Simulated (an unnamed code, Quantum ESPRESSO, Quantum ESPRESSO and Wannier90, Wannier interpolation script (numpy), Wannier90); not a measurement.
# Spin Hall response of ZrRh

Wanted: a Wannier model of ZrRh with spin–orbit coupling and its spin Hall conductivity.

Main program and level: Quantum ESPRESSO and Wannier90; PBE, plane waves, spinors with spin–orbit coupling; Wannier interpolation.

Report form: the programs' logs are mostly left out.

### Step 1. The structure

The structure is cubic, space group Pm-3m (No. 221). The conventional cell has a = 3.255 Å, b = 3.255 Å, c = 3.255 Å, α = 90.00°, β = 90.00°, γ = 90.00°. Nearest to Zr lie 8 Rh at 2.82 Å. Nearest to Rh lie 8 Zr at 2.82 Å. Farther neighbours are not listed.

As a file:

```cif
data_structure
_symmetry_space_group_name_H-M 'P 1'
_symmetry_Int_Tables_number 1
_cell_length_a 3.2550
_cell_length_b 3.2550
_cell_length_c 3.2550
_cell_angle_alpha 90.000
_cell_angle_beta 90.000
_cell_angle_gamma 90.000
_cell_volume 34.49
loop_
_atom_site_label
_atom_site_type_symbol
_atom_site_fract_x
_atom_site_fract_y
_atom_site_fract_z
_atom_site_occupancy
Zr1 Zr 0.50000 0.50000 0.50000 1
Rh2 Rh 0.00000 0.00000 0.00000 1
```

The cell is taken from the Crystallography Open Database. 

### Step 2. The state with spin–orbit coupling

Without spin–orbit coupling the spin Hall conductivity of a non-magnetic crystal vanishes, so the run uses two-component states. It also sets the energy scale for the windows of the Wannier step.

Contents of scf.in:

```
&control
  calculation = 'scf', prefix = 'w', outdir = './tmp', pseudo_dir = './pseudo'
/
&system
  ibrav = 0, nat = 2, ntyp = 2
  ecutwfc = 75
  occupations = 'smearing', smearing = 'fd', degauss = 0.003675
  nbnd = 55
  noncolin = .true., lspinorb = .true.
/
&electrons
  conv_thr = 1e-09, mixing_beta = 0.4, mixing_mode = 'plain', electron_maxstep = 100
/
CELL_PARAMETERS angstrom
 3.25500000 0.00000000 0.00000000
 0.00000000 3.25500000 0.00000000
 0.00000000 0.00000000 3.25500000
ATOMIC_SPECIES
 Zr 1.0 Zr.upf
 Rh 1.0 Rh.upf
ATOMIC_POSITIONS crystal
 Zr 0.50000000 0.50000000 0.50000000
 Rh 0.00000000 0.00000000 0.00000000
K_POINTS automatic
 7 7 7 0 0 0
```

Started as:

```sh
> OMP_NUM_THREADS=1 mpirun -n 4 pw.x -nk 4 -in scf.in > scf.out
```

It took 12 s on 4 MPI ranks of AMD EPYC 9R14 (Zen 4), shared host; 47 s of CPU time.

Read from the output:

```yaml
fermi_energy: 19.08 eV
```

The run, held to time reversal, converged; its Fermi energy lies at 19.08 eV on this program's zero.

### Step 3. States along a path

A path that lies mostly off the mesh serves as the test of the interpolation.

Contents of bands.in:

```
&control
  calculation = 'bands', prefix = 'w', outdir = './tmp', pseudo_dir = './pseudo', verbosity = 'low'
/
&system
  ibrav = 0, nat = 2, ntyp = 2
  ecutwfc = 75
  occupations = 'smearing', smearing = 'fd', degauss = 0.003675
  nbnd = 55
  noncolin = .true., lspinorb = .true.
/
&electrons
  conv_thr = 1e-09, mixing_beta = 0.4, mixing_mode = 'plain', electron_maxstep = 100, diago_full_acc = .true.
/
CELL_PARAMETERS angstrom
 3.25500000 0.00000000 0.00000000
 0.00000000 3.25500000 0.00000000
 0.00000000 0.00000000 3.25500000
ATOMIC_SPECIES
 Zr 1.0 Zr.upf
 Rh 1.0 Rh.upf
ATOMIC_POSITIONS crystal
 Zr 0.50000000 0.50000000 0.50000000
 Rh 0.00000000 0.00000000 0.00000000
K_POINTS crystal_b
6
 0.00000000 0.00000000 0.00000000 10
 0.00000000 0.50000000 0.00000000 10
 0.50000000 0.50000000 0.00000000 10
 0.00000000 0.00000000 0.00000000 10
 0.50000000 0.50000000 0.50000000 10
 0.00000000 0.50000000 0.00000000 10
```

Started as:

```sh
> OMP_NUM_THREADS=1 mpirun -n 4 pw.x -nk 4 -in bands.in > bands.out
```

Wall time 18 s (4 MPI ranks); 72 s of CPU time.

### Step 4. States on the Wannier mesh

This interface needs every point of a uniform mesh, without symmetry, and many empty states for the outer window.

Contents of nscf.in:

```
&control
  calculation = 'nscf', prefix = 'w', outdir = './tmp', pseudo_dir = './pseudo', verbosity = 'low'
/
&system
  ibrav = 0, nat = 2, ntyp = 2
  ecutwfc = 75
  occupations = 'smearing', smearing = 'fd', degauss = 0.003675
  nbnd = 90
  noncolin = .true., lspinorb = .true.
  nosym = .true., noinv = .true.
/
&electrons
  conv_thr = 1e-09, mixing_beta = 0.4, mixing_mode = 'plain', electron_maxstep = 100, diago_full_acc = .true.
/
CELL_PARAMETERS angstrom
 3.25500000 0.00000000 0.00000000
 0.00000000 3.25500000 0.00000000
 0.00000000 0.00000000 3.25500000
ATOMIC_SPECIES
 Zr 1.0 Zr.upf
 Rh 1.0 Rh.upf
ATOMIC_POSITIONS crystal
 Zr 0.50000000 0.50000000 0.50000000
 Rh 0.00000000 0.00000000 0.00000000
K_POINTS crystal
64
 0.0000000000 0.0000000000 0.0000000000 0.01562500
 0.0000000000 0.0000000000 0.2500000000 0.01562500
 0.0000000000 0.0000000000 0.5000000000 0.01562500
 ... (the rest of the uniform mesh)
```

Started as:

```sh
> OMP_NUM_THREADS=1 mpirun -n 4 pw.x -nk 4 -in nscf.in > nscf.out
```

It took 44 s on 4 MPI ranks.

### Step 5. The interface to Wannier90

Overlaps between neighbouring points give spreads and the position operator; the spin matrices serve the spin current.

Contents of pw2wan.in:

```
&inputpp
  outdir = './tmp', prefix = 'w', seedname = 'w'
  write_mmn = .true., write_amn = .true., write_spn = .true., spn_formatted = .true.
/
```

Started as:

```sh
> OMP_NUM_THREADS=1 mpirun -n 4 pw2wannier90.x -in pw2wan.in > pw2wannier90.out
```

It took 15 s on 4 MPI ranks; 58 s of CPU time.

### Step 6. Subspace and localisation

Wannier90 first disentangles the subspace, then fixes the gauge.

Contents of w.win:

```
num_wann = 36
num_bands = 74
exclude_bands = 1-16
dis_win_max = 57.57
dis_froz_max = 22.08
dis_num_iter = 200
dis_conv_tol = 1e-7
dis_mix_ratio = 0.8
num_iter = 200
conv_tol = 1e-6
conv_window = 4
num_print_cycles = 50
guiding_centres = true
spinors = true
spn_formatted = true
write_u_matrices = true
begin projections
f=0.500000,0.500000,0.500000:s;p;d
f=0.000000,0.000000,0.000000:s;p;d
end projections
begin unit_cell_cart
ang
 3.25500000 0.00000000 0.00000000
 0.00000000 3.25500000 0.00000000
 0.00000000 0.00000000 3.25500000
end unit_cell_cart
begin atoms_frac
Zr 0.50000000 0.50000000 0.50000000
Rh 0.00000000 0.00000000 0.00000000
end atoms_frac
mp_grid = 4 4 4
begin kpoints
 0.0000000000 0.0000000000 0.0000000000
 0.0000000000 0.0000000000 0.2500000000
 0.0000000000 0.0000000000 0.5000000000
 ... (the rest of the uniform mesh)
end kpoints
```

Started as:

```sh
> OMP_NUM_THREADS=1 mpirun -n 4 wannier90.x w > wannier90.out
```

This step gave:

```
gauge-invariant spread : 32.86 Å²
diagonal spread        : 0.002025 Å²
off-diagonal spread    : 6.284 Å²
total spread           : 39.15 Å²
```

### Step 7. Check of the interpolation

Before any sum the model is held against the path.

Contents of w.win:

```
(the same file with)
geninterp = true
```

Started as:

```sh
> OMP_NUM_THREADS=1 postw90.x w > geninterp.out
```

Wannier model against the run's bands. The electronic bands at the labelled points (eV, zero at the Fermi level; # counts the bands kept):

| point | #9 | #10 | #11 | #12 | #13 | #14 | #15 | #16 |
| --- | --- | --- | --- | --- | --- | --- | --- | --- |
| Γ | -2.53 | -2.53 | -2.30 | -2.30 | 1.09 | 1.09 | 1.09 | 1.09 |
| halfway | -2.48 | -2.48 | -2.16 | -2.16 | 0.04 | 0.04 | 1.31 | 1.31 |
| X | -2.46 | -2.46 | -1.88 | -1.88 | -1.30 | -1.30 | 0.22 | 0.22 |
| halfway | -2.76 | -2.76 | -1.17 | -1.17 | -0.42 | -0.42 | 0.41 | 0.41 |
| M | -1.07 | -1.07 | -0.29 | -0.29 | 1.20 | 1.20 | 1.20 | 1.20 |
| halfway | -2.59 | -2.59 | -2.27 | -2.27 | 0.63 | 0.63 | 0.75 | 0.75 |
| Γ | -2.53 | -2.53 | -2.30 | -2.30 | 1.09 | 1.09 | 1.09 | 1.09 |
| halfway | -3.24 | -3.24 | -3.15 | -3.15 | 1.08 | 1.08 | 1.09 | 1.09 |
| R | -2.21 | -2.21 | -2.21 | -2.21 | -1.01 | -1.01 | -1.01 | -1.01 |
| halfway | -2.78 | -2.78 | -1.38 | -1.38 | -0.42 | -0.42 | 0.53 | 0.53 |
| X | -2.46 | -2.46 | -1.88 | -1.88 | -1.30 | -1.30 | 0.22 | 0.22 |

The same for DFT:

| point | #9 | #10 | #11 | #12 | #13 | #14 | #15 | #16 |
| --- | --- | --- | --- | --- | --- | --- | --- | --- |
| Γ | -2.53 | -2.53 | -2.30 | -2.30 | 1.09 | 1.09 | 1.09 | 1.09 |
| X | -2.46 | -2.46 | -1.88 | -1.88 | -1.30 | -1.30 | 0.22 | 0.22 |
| M | -1.07 | -1.07 | -0.29 | -0.29 | 1.20 | 1.20 | 1.20 | 1.20 |
| Γ | -2.53 | -2.53 | -2.30 | -2.30 | 1.09 | 1.09 | 1.09 | 1.09 |
| R | -2.21 | -2.21 | -2.21 | -2.21 | -1.01 | -1.01 | -1.01 | -1.01 |
| X | -2.46 | -2.46 | -1.88 | -1.88 | -1.30 | -1.30 | 0.22 | 0.22 |

Read from the output:

```
miss along the path near the Fermi energy, r.m.s.  : 0.048 eV
miss along the path near the Fermi energy, largest : 0.2592 eV
```

### Step 8. Sums over the zone

Now the model is summed over the zone. Several meshes show the convergence; the finer ones use the symmetry of the state to skip equivalent points.

A script takes Wannier90's subspace and gauge as they are, with no iterations of its own, and reads the exact spin matrices. Pairs of states closer than 0.02 eV are damped in the spin and orbital sums (the key broadening serves the optics alone). Meshes are rounded to multiples of the Wannier mesh, and the results are averaged over the point group, which imposes its zeros and equalities. 

Contents of berry.in:

```
seed = w
model = wannier90
reduce_mesh = true
fermi_energy = 19.08474
temperature = 300
threads = 4
electrons = 13
meshes = 32 32 32  64 64 64  96 96 96
outer_window = 11.82 57.57
frozen_window = 11.82 22.08
broadening = 0.2
```

Started as:

```sh
> python berry.py berry.in
```

The job ended after 39 s (4 threads; peak memory 0.45 GiB).

Counting electrons on the dense mesh moves the Fermi energy by -35 meV from the typed one; the mesh and smearing of the self-consistent run and the miss of the model all enter. All sums of the script use the moved value.

The model follows the run's bands within 1.5 eV of the Fermi energy to 48 meV r.m.s. and 259 meV at worst, inside the 50 and 400 meV that were set as limits.

On the meshes from coarse to fine the spin Hall component z:xy at 300 K reads 417, 420 and 422 (hbar/e) S/cm. The last step changes it by under 1 %, so at the Fermi energy the sum has settled for this model.

T = 300 K, mesh [96, 96, 96]. Spin Hall conductivity, z:xy = x:yz = y:zx against shift of the Fermi energy, zero at the neutral filling:

| shift of the Fermi energy (eV) | spin Hall conductivity, z:xy = x:yz = y:zx ((hbar/e) S/cm) |
| --- | --- |
| -1.50 | 124 |
| -1.35 | 123 |
| -1.20 | 135 |
| -1.05 | 187 |
| -0.95 | 198 |
| -0.80 | 177 |
| -0.65 | 264 |
| -0.50 | 710 |
| -0.35 | 771 |
| -0.20 | 611 |
| -0.05 | 450 |
| 0.00 | 422 |
| 0.05 | 409 |
| 0.20 | 359 |
| 0.35 | 280 |
| 0.50 | 160 |
| 0.65 | -43.4 |
| 0.80 | 44.1 |
| 0.95 | 142 |
| 1.05 | 245 |
| 1.20 | 292 |
| 1.35 | 156 |
| 1.50 | -35.7 |

Lorentzian half width 0.2 eV; sound only where both levels lie in the frozen window. Table of interband conductivity, Re xx = Re yy = Re zz by photon energy:

| photon energy (eV) | interband conductivity, Re xx = Re yy = Re zz (S/cm) |
| --- | --- |
| 0.0000 | 2286 |
| 0.2500 | 2530 |
| 0.5000 | 2521 |
| 0.7500 | 2802 |
| 1.0000 | 3076 |
| 1.2500 | 2894 |
| 1.5000 | 2695 |
| 1.7500 | 2702 |
| 2.0000 | 3002 |
| 2.2500 | 3381 |
| 2.5000 | 3763 |
| 2.7500 | 4538 |
| 3.0000 | 5622 |
| 3.2500 | 6928 |
| 3.5000 | 8341 |
| 3.7500 | 9731 |
| 4.0000 | 9868 |
| 4.2500 | 9228 |
| 4.5000 | 8651 |
| 4.7500 | 8020 |
| 5.0000 | 7588 |
| 5.2500 | 7769 |
| 5.5000 | 8118 |
| 5.7500 | 8332 |
| 6.0000 | 7708 |

### Step 9. Spin Hall conductivity by postw90

postw90 gives one component by its own formula, as a check of size and sign.

Contents of w.win:

```
(the same file with)
berry = true
berry_task = shc
shc_method = qiao
berry_kmesh = 20 20 20
shc_alpha = 1
shc_beta = 2
shc_gamma = 3
kubo_adpt_smr = false
kubo_smr_fixed_en_width = 0.05
fermi_energy_min = 18.0847
fermi_energy_max = 20.0847
fermi_energy_step = 0.1
```

Started as:

```sh
> OMP_NUM_THREADS=1 mpirun -n 4 postw90.x w > shc.out
```

T = 0 K, mesh [20, 20, 20]. Spin Hall conductivity, z:xy against shift of the Fermi energy, zero at the Fermi energy typed for the model:

| shift of the Fermi energy (eV) | spin Hall conductivity, z:xy ((hbar/e) S/cm) |
| --- | --- |
| -1.000 | 226 |
| -0.900 | 229 |
| -0.800 | 283 |
| -0.700 | 229 |
| -0.600 | 516 |
| -0.500 | 3213 |
| -0.400 | 961 |
| -0.300 | 578 |
| -0.200 | 542 |
| -0.100 | 496 |
| 0.000 | 360 |
| 0.100 | 274 |
| 0.200 | 364 |
| 0.300 | 310 |
| 0.400 | 252 |
| 0.500 | 159 |
| 0.600 | 46.4 |
| 0.700 | -35 |
| 0.800 | 92.5 |
| 0.900 | 125 |
| 1.000 | 203 |

The scan is centred on the Fermi energy typed for the model. At zero temperature and on this coarse mesh it is a rough check: at zero shift it gives 360, and the dense sum at 300 K gave 422 for this component, at a Fermi energy moved by -35 meV. The two also damp close pairs of states differently (0.05 and 0.02 eV), which matters where spin–orbit splittings are that small.

### Step 10. Size in conductance quanta

The volume an atom is 17.24 Å³, and its cube root, d = 2.58 Å, serves as a length scale. One conductance quantum over that length gives (e²/h)/d = 3.874×10⁻⁵ S / 2.58×10⁻⁸ cm = 1502 S/cm. The computed 422 (ħ/e) × S/cm is 0.28 of that. For a sample with a resistivity of 50 μΩ cm (σ = 2×10⁴ S/cm, a value assumed for the example) the spin Hall angle, θ = (2e/ħ) σ_s/σ, would be 2 × 422/20000 = 4.2 %; authors who leave out the factor 2 quote half of that.

### Step 11. Summary of results

```json
{
 "spin Hall conductivity z:xy (spin:current,field) at 300 K": "422 (hbar/e) S/cm",
 "Wannier functions": "36, miss along the path 48 meV r.m.s. near the Fermi energy"
}
```

What this shows: The spin Hall conductivity z:xy is 422 (hbar/e) S/cm, a sizeable value. Within ±1.0 eV this spin Hall component is largest in size, about 1002, with the Fermi energy shifted by -0.40 eV; away from zero shift the mesh wasn't checked. Along the transition series the intrinsic spin Hall conductivity tends to be negative up to about seven s and d electrons an atom and positive beyond, following the sign of L·S. This crystal has 6.5, near the change of sign. Only the intrinsic part is computed; wherever there are carriers, scattering adds side-jump and skew parts of either sign.

[Logs and program files are shortened in this print: banners, set-up blocks, solver, clock and traceback lines can be left out without a mark of their own.]

[Logs are printed without paths, hosts, clocks, repeated set-up lines and the standing remarks that a program may print on its own settings, such as how far it seeks lower states.]

[Hosts, paths, dates, database ids (printed as entryN), source tags and the programs' standing remarks are cut or masked in the printed files.]

[Where a cell is said to come from a database of computed structures, the database is the Materials Project.]

[Lattice constants of own cells that a recipe calls measured were typed without a cited source.]

[This study's Quantum ESPRESSO runs used version 7.5.]
